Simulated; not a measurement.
# CeO2 (Fm-3m): a many-body input that goes wrong, and its mend

A first try at the G0W0 gap of CeO2 (Fm-3m), what the program said, and an input that works.

Method: G0W0 on PBE, plane waves, PAW; PAW set soft_1.

In doubt: the elements are of a kind flagged for part-filled d or f shells, though by formal charges that shell is empty here, so the flag may not apply.

**1. The structure**

The structure is cubic, space group Fm-3m (No. 225). Conventional cell: a = 5.407 Å, b = 5.407 Å, c = 5.407 Å, α = 90.00°, β = 90.00°, γ = 90.00°. Nearest to Ce lie 8 O at 2.34 Å. O has 4 Ce at 2.34 Å nearest. Farther neighbours and most contacts between anions are not listed.

The cell and positions come from the Crystallography Open Database and are kept as given unless a step says otherwise. Spin-orbit coupling is left out unless a step names it.

**2. First try**

File input.yaml:

```yaml
crystal:
  lattice:
    - [0.0, 2.70365, 2.70365]
    - [2.70365, 0.0, 2.70365]
    - [2.70365, 2.70365, 0.0]
  atoms:
    - { symbol: Ce, position: [0.0, 0.0, 0.0] }
    - { symbol: O, position: [0.25, 0.25, 0.25] }
    - { symbol: O, position: [0.75, 0.75, 0.75] }
kpoints:
  mp_grid: { grid: [4, 4, 4] }
hamiltonian:
  xc: pbe
  pseudopotentials: { kind: paw, paw: { folder: soft_1 } }
scf:
  occupations: { method: fixed }
gw:
  n_empty_bands: 64
  ecut_chi: 10
  qp_bands: [v2, c2]
  qp_kpoints: band_edges
  screening: { model: contour_deformation }
```

Run with:

```bash
$ dft run input.yaml --threads 3 --pin off --max-ram 92160MiB --backend cuda --events-out ev --progress --plain --runs-dir out --devices 1 --max-vram 13GiB
```

Numbers of over 12 decimals in the logs are rounded to 6 here.

The log of the run:

```text
GPUs: using 1 of 1 available (devices: 1).
Engine: dft, x86_64-unknown-linux-gnu
Pseudopotentials: kind: paw
Pseudopotential: Ce, paw, valence charge 12, recommended cutoff 420 eV (normal), soft_1/Ce.paw
Pseudopotential: O, paw, valence charge 6, recommended cutoff 420 eV (normal), soft_1/O.paw
Functional definition: PBE
  parameter kappa = 0.804
  parameter beta = 0.066725
  exchange = pbe_x(kappa = kappa, mu = beta*pi^2/3)
  correlation = pbe_c(beta = beta)
device memory: the entry about to start is reckoned to put 0.8 GiB on a device that reports 48.4 GiB free (of which the cap on the GPU budget leaves the run 13.0 GiB)
GPU FFT provider: cuFFT
GPU libraries: cuBLAS 13.8.2, cuFFT 12.4.0, cuSOLVER 12.3.4
Crystal: 3 atoms, lattice volume = 39.526 Å³
Basis set: ecut = 420 eV, 749 PW (Γ)
Bands: 16, of which v1, the nominal top of the filled ones, is band 12 counted from 1 (11 counted from 0)
Symmetry: 48 space group operations
Space group: Fm-3m (ITA 225), of the structure as read, at distance tolerance 3.4e-5 Å
k-points: 8 of 64
Non-local potential: Ce, projectors of the file, l = 0: 3, l = 1: 2, l = 2: 2, l = 3: 3
Non-local potential: O, projectors of the file, l = 0: 2, l = 1: 2, l = 2: 1
PAW form: soft (Blöchl's): semilocal exchange-correlation on the pseudo side does not see the compensation charge
PAW one-centre angular grid: Ce, 590 points (default); XC on 64 Gauss nodes
PAW one-centre angular grid: O, 110 points (default); XC on 64 Gauss nodes
Initial density: superposition of atomic densities (chi_scale 0.1, normalization cell, long waves kept (reshape's long-wave potential 0.00 eV rms))
Initial wavefunctions: pseudopotential atomic-orbital guess
GPU buffer pool allocated for 19683 grid points (all kernels)
GPU transforms: local potential and band sums: pruned to the plane-wave sphere, on 25×25×25
Functional: x = pbe(κ = 0.804, μ = 0.219515), c = pbe(β = 0.066725)
SCF iter   1: F=—  HF=-7716.062095 eV  |F-HF|=—  |Δ(HF+E_count)|=         —  Δρ=4.82e-2  dr2=6.40e-1  ethr=3.10e-3  ⟨swp⟩=3.1  Hψ=478  notcnv=0  defer=10
preconditioner: auto → none  [insulator: Δε(μ)=2.059 eV  Ē_g=10.310 eV  n_scr=14 (ndim 8)  ℏωp=27.7 eV  f_vac=0.000  ε∞_Penn≈8.2]
SCF iter   2: F=—  HF=-7715.994285 eV  |F-HF|=—  |Δ(HF+E_count)|=   6.78e-2  Δρ=2.18e-2  dr2=1.40e-1  ethr=2.67e-3  ⟨swp⟩=2.6  Hψ=236  notcnv=0  defer=2
SCF iter   3: F=—  HF=-7716.029965 eV  |F-HF|=—  |Δ(HF+E_count)|=   3.57e-2  Δρ=1.51e-2  dr2=1.12e-1  ethr=5.84e-4  ⟨swp⟩=2.5  Hψ=215  notcnv=0  defer=4
SCF iter   4: F=—  HF=-7716.016047 eV  |F-HF|=—  |Δ(HF+E_count)|=   1.39e-2  Δρ=4.52e-3  dr2=6.81e-3  ethr=4.66e-4  ⟨swp⟩=2.5  Hψ=199  notcnv=0  defer=5
SCF iter   5: F=—  HF=-7716.015962 eV  |F-HF|=—  |Δ(HF+E_count)|=   8.50e-5  Δρ=8.68e-4  dr2=1.13e-4  ethr=2.84e-5  ⟨swp⟩=2.4  Hψ=180  notcnv=0  defer=11
SCF iter   6: F=—  HF=-7716.016075 eV  |F-HF|=—  |Δ(HF+E_count)|=   1.13e-4  Δρ=1.92e-4  dr2=1.20e-5  ethr=4.70e-7  ⟨swp⟩=2.0  Hψ=210  notcnv=0  defer=9
SCF iter   7: F=-7716.016077 eV  HF=-7716.016077 eV  |F-HF|=9.97e-9  |Δ(HF+E_count)|=   1.84e-6  Δρ=1.93e-5  dr2=9.78e-8  ethr=4.17e-10  ⟨swp⟩=4.5  Hψ=588  notcnv=0
SCF 1 converged in 7 iterations: F = -7716.016077 eV  dr2 = 9.78e-8
[...]
device memory: the entry about to start is reckoned to put 1.1 GiB on a device that reports 47.9 GiB free (of which the cap on the GPU budget leaves the run 13.0 GiB)
NSCF: frozen V_eff on 8 k-points
[...]
device memory: the entry about to start is reckoned to put 1.3 GiB on a device that reports 47.7 GiB free (of which the cap on the GPU budget leaves the run 13.0 GiB)
NSCF: frozen V_eff on 8 k-points
G₀W₀ screening: q 1/8
[... further progress lines ...]
device memory: the entry about to start is reckoned to put 0.3 GiB on a device that reports 44.5 GiB free (of which the cap on the GPU budget leaves the run 13.0 GiB)
NSCF: frozen V_eff on 1 k-points
[...]
E_nonlocal   = 202.414021
  E_hartree    = 343.688678
  E_xc         = -293.284577
  E_vxc        = -359.207121  (∫ρ·V_xc dr)
  E_paw        = -5898.658710  (= ΣΔE_a)
  E_vpaw       = -167.963902  (= ΣTr[D̂ρ^β])
  E_aug_tail   = 0.001521  (compensation charges beyond the density's cutoff)
  E_ewald      = -1730.615845
  E_smearing   = -0.000000  (= −TS)
  E_closure    = 0.000000  (closes the sum)
  Σ components = -7716.016077   (vs F -7716.016077, Δ=0.00e0)
--- Band table (eV; the first three rows and the last of 8) ---
  k-point 0: bands = [... 8 lower, 6.9571, 10.2232, 10.2232, 10.2232, 13.1437, 13.1437, 13.1437, 13.3965]
  k-point 1: bands = [... 8 lower, 8.2880, 9.8363, 10.0645, 10.0645, 13.0776, 13.0776, 13.1485, 13.3247]
  k-point 2: bands = [... 8 lower, 9.5764, 9.6298, 10.0483, 10.0483, 12.8152, 13.0021, 13.0021, 13.1533]
  k-point 7: bands = [... 8 lower, 9.7864, 9.7864, 10.0991, 10.1656, 12.8865, 13.0085, 13.0085, 13.2569]
--- G₀W₀: contour deformation, 6 samples at zero and on the imaginary axis and 1 off it, 64 q-points, 64 empty bands' worth ---
  eigenvalues of the whole cell's RPA ε∞ on this k-mesh (on a slab, of 1 + 4πα/V) = 7.9481, 7.9481, 7.9481; static W/v taken at q = 0 is 0.125816
  bands read: the sum over 76 bands ends inside a degenerate multiplet in 4 slots, whose members it reads at an even weight; the widest, k=0: bands 76 to 78 (counted from 1) at 1/3 each
  gw.qp_kpoints: band_edges: 8 of 8 stored k-points solved, in 1 pass; an edge of the gap read off the rows below is read off those points alone
  `?` marks the rows in doubt; gw_qp.tsv's column doubts and the gw_qp event give each row's grounds
    ik  band        ε_KS         Σx   Σc(E_QP)       V_xc       Z   E_QP_lin       E_QP  E_QP is
     0    11     10.2232   -25.9822     3.4911   -22.8739  0.7645    10.6023    10.6059  root
     0    12     10.2232   -25.9822     3.4911   -22.8739  0.7645    10.6023    10.6059  root
     0    13     13.1437   -23.6610    -5.4188   -38.5723  0.7054    19.8282    22.6362  root ?
     0    14     13.1437   -23.6610    -5.4188   -38.5723  0.7054    19.8282    22.6362  root ?
     1    11     10.0645   -25.4702     3.6593   -21.8679  0.7643    10.1213    10.1215  root
     1    12     10.0645   -25.4702     3.6593   -21.8679  0.7643    10.1213    10.1215  root
     1    13     13.0776   -23.4886    -5.3797   -38.0569  0.7102    19.6412    22.2663  root ?
     1    14     13.0776   -23.4886    -5.3797   -38.0569  0.7102    19.6412    22.2663  root ?
     2    11     10.0483   -25.9334     3.6305   -22.4114  0.7662    10.1565    10.1568  root
     2    12     10.0483   -25.9334     3.6305   -22.4114  0.7662    10.1565    10.1568  root
     2    13     12.8152   -23.1838    -5.3379   -36.6452  0.7262    19.0137    20.9386  root ?
     2    14     13.0021   -23.6829    -5.3276   -38.0848  0.7133    19.5427    22.0765  root ?
     3    11     10.5620   -26.2807     3.4225   -23.0427  0.7742    10.7457    10.7465  root
     3    12     10.5620   -26.2807     3.4225   -23.0427  0.7742    10.7457    10.7465  root
     3    13     12.9813   -23.1862    -5.3599   -37.6686  0.7147    19.5670    22.1038  root ?
     3    14     13.1557   -23.6067    -5.3976   -38.1970  0.7068    19.6712    22.3484  root ?
     4    11     10.1438   -25.8217     3.6879   -21.9979  0.7702    10.0074    10.0079  root
     4    12     10.5494   -25.8570     3.7955   -21.5232  0.7787    10.0031    10.0111  root
     4    13     12.9215   -23.3426    -5.3375   -37.0318  0.7205    19.1541    21.2731  root ?
     4    14     12.9581   -23.5330    -5.3128   -37.8288  0.7156    19.4742    21.9412  root ?
     5    11      9.5401   -24.6027     3.9843   -20.2716  0.7553     9.1883     9.1933  root
     5    12     10.8472   -26.4664     3.4657   -22.9070  0.7816    10.7534    10.7536  root
     5    13     12.9241   -23.2995    -5.3470   -37.2677  0.7186    19.2759    21.5452  root ?
     5    14     13.0647   -23.6874    -5.3638   -38.2283  0.7106    19.6330    22.2419  root ?
     6    11     10.0387   -25.2577     4.0921   -20.3461  0.7680     9.1935     9.2192  root
     6    12     10.2116   -27.0160     3.5375   -23.9114  0.7660    10.6399    10.6444  root
     6    13     12.8545   -22.9727    -5.3104   -37.2135  0.7203    19.3958    21.7849  root ?
     6    14     12.9568   -23.7738    -5.2924   -37.9153  0.7160    19.4038    21.8059  root ?
     7    11     10.0991   -26.8439     3.6181   -23.5399  0.7651    10.4106    10.4131  root
     7    12     10.1656   -25.3446     4.0734   -20.4728  0.7692     9.3434     9.3672  root
     7    13     12.8865   -23.2385    -5.3439   -36.8690  0.7224    19.1263    21.1731  root ?
     7    14     13.0085   -23.7868    -5.3180   -38.0575  0.7136    19.4814    21.9612  root ?
[key lines of the parts left out:]
SCF converged after 7 iterations
Free energy (F): -7716.016077 eV
Fermi energy:    10.847226 eV
```

Run time: 7 s. Hardware: 1 × NVIDIA H100 80GB HBM3 (shared by 6 runs) with 3 threads of AMD EPYC 7R13 (Zen 3), shared host; peak memory 1 GiB.

In the SCF lines HF is the Harris–Foulkes energy and dr2 the Hartree energy of the density residual, in eV; the loop may stop once dr2 is under the threshold and the program's other checks hold. Hψ counts applications of the Hamiltonian.

**What went wrong?**

The run ended normally, though the input holds a fault or crude settings.

The fault: screening cutoff of 10 eV. Nearly all local fields and short-range correlation are left out.

It printed a gap of 10.19 eV, which is an artefact of the settings.

**3. A better input**

Now the one-shot GW correction: screening in the RPA, then the self-energy of the levels asked for. This step takes PAW set soft_1 files.

Edit input.yaml of step 2 so:

```diff
@@ -10,3 +10,3 @@
 kpoints:
-  mp_grid: { grid: [4, 4, 4] }
+  mp_grid: { grid: [6, 6, 6] }
 hamiltonian:
@@ -17,4 +17,4 @@
 gw:
-  n_empty_bands: 64
-  ecut_chi: 10
+  n_empty_bands: 117
+  ecut_chi: 120
   qp_bands: [v2, c2]
```

The log of the run:

```text
GPUs: using 1 of 1 available (devices: 1).
[...]
GPU FFT provider: cuFFT
GPU libraries: cuBLAS 13.8.2, cuFFT 12.4.0, cuSOLVER 12.3.4
Crystal: 3 atoms, lattice volume = 39.526 Å³
Basis set: ecut = 420 eV, 749 PW (Γ)
Bands: 16, of which v1, the nominal top of the filled ones, is band 12 counted from 1 (11 counted from 0)
[... 1 set-up line as in the run before ...]
[...]
k-points: 16 of 216
[...]
GPU buffer pool allocated for 19683 grid points (all kernels)
[...]
SCF iter   1: F=—  HF=-7716.061747 eV  |F-HF|=—  |Δ(HF+E_count)|=         —  Δρ=4.82e-2  dr2=6.40e-1  ethr=3.10e-3  ⟨swp⟩=4.0  Hψ=1022  notcnv=0  defer=17
[...]
SCF iter   8: F=-7716.016495 eV  HF=-7716.016495 eV  |F-HF|=2.28e-8  |Δ(HF+E_count)|=   1.15e-7  Δρ=7.72e-6  dr2=3.03e-8  ethr=4.17e-10  ⟨swp⟩=5.8  Hψ=998  notcnv=0
SCF 1 converged in 8 iterations: F = -7716.016495 eV  dr2 = 3.03e-8
[...]
3    11     10.0479   -25.9106     3.6946   -22.4116  0.6787    10.2424    10.2435  root
     3    12     10.0479   -25.9106     3.6946   -22.4116  0.6787    10.2424    10.2435  root
     3    13     12.8147   -23.1984   -11.5338   -36.6457  0.5817    15.0538    14.7282  root ?
     3    14     13.0016   -23.6853   -12.5195   -38.0850  0.5611    15.2605    14.8818  root ?
[...]
14    11      9.9870   -26.2997     3.8970   -22.6067  0.6771    10.1898    10.1910  root
    14    12     10.5871   -25.8841     4.3436   -21.5474  0.6929    10.5940    10.5940  root
    14    13     12.8772   -23.2100   -11.7297   -36.8264  0.5760    15.0959    14.7639  root ?
    14    14     13.0002   -23.7346   -12.4134   -38.0245  0.5621    15.2520    14.8767  root ?
    15    11     10.0783   -26.0712     4.1773   -22.0263  0.6768    10.2102    10.2108  root
    15    12     10.1820   -26.0898     4.1719   -22.0479  0.6786    10.3114    10.3120  root
    15    13     12.9046   -23.3733   -11.8656   -37.1234  0.5727    15.1306    14.7891  root ?
    15    14     12.9851   -23.8133   -12.3260   -38.0180  0.5631    15.2369    14.8638  root ?
[key lines of the parts left out:]
SCF converged after 8 iterations
Free energy (F): -7716.016495 eV
Fermi energy:    10.732522 eV
```

The job ended after 19 s (1 × NVIDIA H100 80GB HBM3 (shared by 6 runs) with 3 threads; peak memory 1.1 GiB; 16 s of CPU time).

This step gave:

- bands summed: 129
- RPA ε∞ on this mesh (eigenvalues): 7.622, 7.622, 7.622
- plane waves in the screening matrix: 113
- q-points in the mesh: 216
- G0W0 gap on the mesh: 3.831 eV
- k of the valence top: 0, 0.1667, -0.1667
- k of the conduction bottom: 0, 0, -0.5
- starting gap on the mesh: 2.082 eV
- Z at the valence top: 0.6843
- Z at the conduction bottom: 0.5817
- least direct G0W0 gap on the computed points: 3.919 eV

The gap on the mesh goes from 2.08 eV to 3.83 eV, a correction of +1.75 eV, though a band edge has moved to another state. The program marks an edge row as in doubt.

**4. Outcome**

```json
{
  "first try": "converged after 7 s",
  "better run": "G0W0 gap on the mesh 3.83 eV (6×6×6 mesh, 117 empty bands, screening to 120 eV, PAW set soft_1 files)"
}
```

**Reading.** The second run differs in: mesh, empty bands and screening cutoff (eV). Bands and cutoff are finite, so the gap is not at the basis limit. The miss can reach some tenths of an eV and take either sign; the mesh is an error of its own. Empty 4f levels lie among the conduction bands. Their place in the start is unsure; it enters the screening, and the edge itself where they lie low. The runs have no spin polarisation. For a closed low-spin shell that is the natural state; where a d or f shell is open it is a constraint, and the gap is then not the crystal's own. The compound holds f electrons or empty f levels, where one-shot G0W0 is unsure. The many-body steps are scalar-relativistic: spin-orbit coupling is not in them. The program marks a band-edge row as in doubt, so the gap is less sure than its digits.

[Paths, hosts, dates, memory and timing lines, banners, echoed tables and standing remarks are left out of the program output.]

[Logs are printed without paths, hosts, clocks, repeated set-up lines and the standing remarks that a program may print on its own settings, such as how far it seeks lower states.]

[Runs of the session that timed out or met a known fault of the program may be left out.]

[Cells called generated may have been cut or substituted from an entry of the Crystallography Open Database or the Materials Project.]

[Hosts, paths, dates, database ids (printed as entryN), source tags and the programs' standing remarks are cut or masked in the printed files.]
